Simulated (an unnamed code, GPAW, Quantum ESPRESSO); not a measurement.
# Monolayer T-CoS2: surface electronic structure, part 8 of 8

How far below the vacuum do the levels of monolayer T-CoS2 lie, and where along the normal do they sit?

unnamed code, Quantum ESPRESSO 7.5 and GPAW 26.7.0; DFT, LDA, plane-wave PAW, default files, scalar-relativistic (the session's first sound run).

So far, work function, upper face (eV): step 3 (relaxing the atoms, LDA) 5.98; step 4 (bands by layer, LDA) 5.98; step 6 (Quantum ESPRESSO: planar potential) 6.01; step 9 (the same cell in GPAW, LDA, GPAW) 5.98.

**10. Other settings: hamiltonian.dispersion = "d3bjatm"**

This step: DFT, LDA, plane-wave PAW, default files, scalar-relativistic; changed: hamiltonian.dispersion = "d3bjatm" (unnamed code).

Some settings are changed to see whether the read-outs move.

input.yaml reads:

```yaml
crystal:
  lattice:
    - [3.0930692243, 0.0, 0.0]
    - [-1.5465346122, 2.6786765239, 0.0]
    - [0.0, 0.0, 17.5387351093]
  atoms:
    - { symbol: S, position: [0.0, 0.0, 0.5721131444] }
    - { symbol: Co, position: [0.6666666667, 0.3333333333, 0.5], spin: 2.0 }
    - { symbol: S, position: [0.3333333333, 0.6666666667, 0.4278868556] }
magnetization:
  spin_polarized: true
kpoints:
  mp_grid: { grid: [18, 18, 1] }
scf:
  occupations: { method: fermi_dirac, width: 0.05 }
  n_extra_bands: 8
hamiltonian:
  xc: lda
  pseudopotentials: { kind: paw }
  dispersion: d3bjatm
output:
  forces: true
  write_potential: true
  volumetric_format: []
  dos:
    projected: true
    de: 0.05
    e_range: [-30, 12]
    method: { smearing: { sigma: 0.15, scheme: gaussian } }
```

Command:

```
$ dft run input.yaml --threads 4 --pin off --max-ram 12288MiB --backend cpu --events-out ev --progress --plain --runs-dir out
```

Numbers of over 12 decimals in the logs are rounded to 6 here.

The log of the run:

```text
[...]
Crystal: 3 atoms, lattice volume = 145.314 Å³
Basis set: ecut = 420 eV, 2831 PW (Γ)
Bands: 23, of which v1, the nominal top of the filled ones, is band 15 counted from 1 (14 counted from 0)
Symmetry: 12 space group operations
[...]
k-points: 37 of 324
[...]
Starting moments: Σ|m| = 2 μB on 1 of 3 sites
[...]
SCF iter   1: F=—  HF=-6803.254017 eV  |F-HF|=—  |Δ(HF+E_count)|=         —  Δρ=6.54e-2 (↑6.54e-2 ↓2.63e-2)  dr2=2.13e0  dr2_m=2.41e0  M=0.948 μB ∫|m|=0.965 μB  β_m=0.30  ethr=3.10e-3  ⟨swp⟩=10.5  Hψ=11847  notcnv=0  defer=20
[...]
SCF iter  12: F=-6803.568432 eV  HF=-6803.568432 eV  |F-HF|=9.30e-10  |Δ(HF+E_count)|=   1.78e-9  Δρ=5.12e-7 (↑4.71e-7 ↓5.12e-7)  dr2=9.72e-10  dr2_m=4.37e-12  M=0.000 μB ∫|m|=0.000 μB  ethr=1.00e-12  ⟨swp⟩=14.9  Hψ=12736  notcnv=0
SCF 1 converged in 12 iterations: F = -6803.568432 eV  dr2 = 9.72e-10
[...]
SCF converged after 12 iterations
Magnetization: 0.0000 μB (14.5000 up, 14.5000 down)
Absolute magnetization: 0.0000 μB (∫|ρ↑−ρ↓|, with the PAW one-centre terms)
[...]
Per-site moments (μB) at R_I (Å): [(8.776301727259496e-7, 0.902676), (4.013677324162478e-6, 0.902676), (8.776301726492674e-7, 0.902676)]
Free energy (F): -6803.568432 eV
[...]
Internal energy: -6803.544741 eV  (E = F + TS)
E sigma→0 (E₀):  -6803.556586 eV
Entropy (-TS):   -0.023691 eV (-7.897 meV/atom)
Fermi energy:    -1.041388 eV
[...]
--- Forces (eV/Å), atoms counted from 1 ---
  atom   1  S     -0.00000000     0.00000000    -0.00856634
  atom   2  Co     0.00000000     0.00000000     0.00000000
  atom   3  S      0.00000000     0.00000000     0.00856634
  max |Σ_I F_I| component: 4.63e-18 eV/Å
--- Band table (eV; the first three rows and the last of 74) ---
  k-point 0 ↑: bands = [... 11 lower, -2.5439, -1.8599, -0.3446, -0.3446, 2.0032, 2.0032, 4.2538, 4.5449, ... 4 higher]
  k-point 1 ↑: bands = [... 11 lower, -2.4451, -1.9074, -0.4712, -0.3484, 1.7633, 1.9423, 4.3206, 4.6080, ... 4 higher]
  k-point 2 ↑: bands = [... 11 lower, -2.2169, -2.0420, -0.7284, -0.3804, 1.2133, 1.7965, 4.5128, 4.7856, ... 4 higher]
  k-point 36 ↓: bands = [... 11 lower, -4.0869, -2.1647, -1.4180, -1.4180, 0.4147, 0.4147, 5.8637, 7.4361, ... 4 higher]
```

Elapsed: 4.1 s, on 4 threads of Intel Xeon Platinum 8375C at 2.90GHz (Ice Lake), shared host; peak memory 0.58 GiB.

Numbers from this step:

| Quantity | Value |
| --- | --- |
| free energy | -6803.5684 eV |
| energy at zero smearing | -6803.5566 eV |
| Fermi energy | -1.041 eV |
| share of occupied states in no projected shell | 0.0125 of the occupied states in the window |
| DOS at the Fermi level | 2.887 states/eV/cell |

The DOS has structure finer than the step of the table below, so its rows give means over 1 eV, whole bins alone (the curve runs from -17.2 to 8.38 eV). Peaks (eV: height): total -3.8: 7.53, -1.1: 4.95, -0.3: 4.28, 2.3: 4.05; S 3p -5.5: 2.91, -3.8: 3.48, -2.3: 2.03, 2.3: 2.24; Co 3d -3.8: 3.79, -1.1: 3.16, -0.3: 3.07, 2.3: 1.57; S 3s -12.4: 3.55; Co 4p* 7.0: 2.14, 7.6: 3.21.

* holds the states left over by the projection beside any projected weight of its own. The DOS by E, zero at the Fermi level; means over each step; values in states/eV/cell:

```csv
E (eV),total,S 3p,Co 3d,S 3s,Co 4p*,Co 4s
-16,0.00727,2.5e-4,5.6e-6,0.00388,0,0.00312
-15,0.408,0.0232,5.4e-4,0.234,6.0e-4,0.149
-14,0.552,0.0475,0.00384,0.375,0.00190,0.123
-13,1.83,0.0854,0.0744,1.59,0.00630,0.0665
-12,1.20,0.0205,0.108,1.06,0.00242,0.00960
-11,0,0,0,0,0,0
-10,0,0,0,0,0,0
-9,0,0,0,0,0,0
-8,0,0,0,0,0,0
-7,0.353,0.245,0.0547,0.00943,0.00436,0.0391
-6,1.47,1.06,0.266,0.0470,0.0288,0.0676
-5,2.23,1.50,0.536,0.105,0.0419,0.0475
-4,3.52,1.75,1.62,0.0577,0.0628,0.0236
-3,1.63,0.883,0.616,0.0801,0.0312,0.0179
-2,2.21,1.18,0.924,0.0517,0.0451,0.00942
-1,3.65,1.13,2.38,0.0476,0.0562,0.0314
0,2.69,1.02,1.62,0.0106,0.0312,0.0120
1,1.10,0.621,0.410,0.0235,0.0420,0.00311
2,2.63,1.44,1.02,0.0760,0.0750,0.0131
3,0.519,0.345,0.162,0.00282,0.00825,5.2e-4
4,0,0,0,0,0,0
5,0.0792,0.00116,4.9e-4,0.00280,0.0695,0.00524
6,1.48,0.0715,0.0135,0.0218,1.21,0.166
7,2.38,0.0944,0.0229,0.0165,2.06,0.186
```

The work function move by 0.00 eV at most against the base run, as it must, since a dispersion term adds to energy and forces alone.

**11. The programs side by side**

Each program ran the same cell and functional with its own potentials and basis. Levels are from each run's zero of energy.

```csv
quantity,unnamed code,QE,GPAW
"work function, upper face (eV)",5.98,6.01,5.98
level at K (eV),-1.12,-1.14,-1.13
level at K (eV),-1.12,-1.14,-1.13
level at K (eV),-0.38,-0.39,-0.38
level at K (eV),-0.38,-0.39,-0.38
level at Γ (eV),-0.82,-0.83,-0.82
level at Γ (eV),-0.82,-0.83,-0.82
level at Γ (eV),0.70,0.72,0.70
level at Γ (eV),0.70,0.72,0.70
level at M (eV),-0.94,-0.95,-0.94
level at M (eV),-0.94,-0.95,-0.94
level at M (eV),-0.55,-0.56,-0.55
level at M (eV),-0.55,-0.56,-0.55
```

**12. What came out**

```
work function : 5.98 eV
```

**Reading.** The Fermi level of monolayer T-CoS2 lies 5.98 eV below the vacuum. At 21.2 eV the valence spectrum has its highest listed peaks within 10.8 eV at 1.0 eV (Co 3d), 2.2 eV (S 3p), 3.9 eV (S 3p) and 5.3 eV (S 3p). At 1486.7 eV the valence spectrum has its highest listed peaks within 13 eV at 0.9 eV (Co 3d), 2.1 eV (Co 3d), 3.9 eV (Co 3d), 5.2 eV (S 3p) and 12.6 eV (S 3s). The shell named is the one with most of the intensity, cross sections included, not always the one with most states there. In the main run, from 1486.7 eV towards hard X-rays the S 3s share grows by 42 points, as its cross section falls more slowly with photon energy than those of the shells it gains on. The plane-wave programs agree on the work function, upper face to 0.04 eV. Over the 12 levels in this table, those of QE differ from the unnamed code's by 0.016 eV on average and 0.023 eV at most, matching each to the nearest level within 0.3 eV. Over the 12 levels in this table, those of GPAW differ from the unnamed code's by 0.002 eV on average and 0.006 eV at most, matching each to the nearest level within 0.3 eV. The structure comes from a computed Materials Project entry, not from a measurement. Small or evenly spaced maxima in the DOS and spectra can be ripples of the k-mesh.

[Logs are printed without paths, hosts, clocks, repeated set-up lines and the standing remarks that a program may print on its own settings, such as how far it seeks lower states.]

[Hosts, paths, dates, database ids (printed as entryN), source tags and the programs' standing remarks are cut or masked in the printed files.]

[Maps of the electrostatic potential energy from the unnamed code leave out the sawtooth potential of an applied field or a dipole correction, so their vacuum need not be flat; work functions include it.]
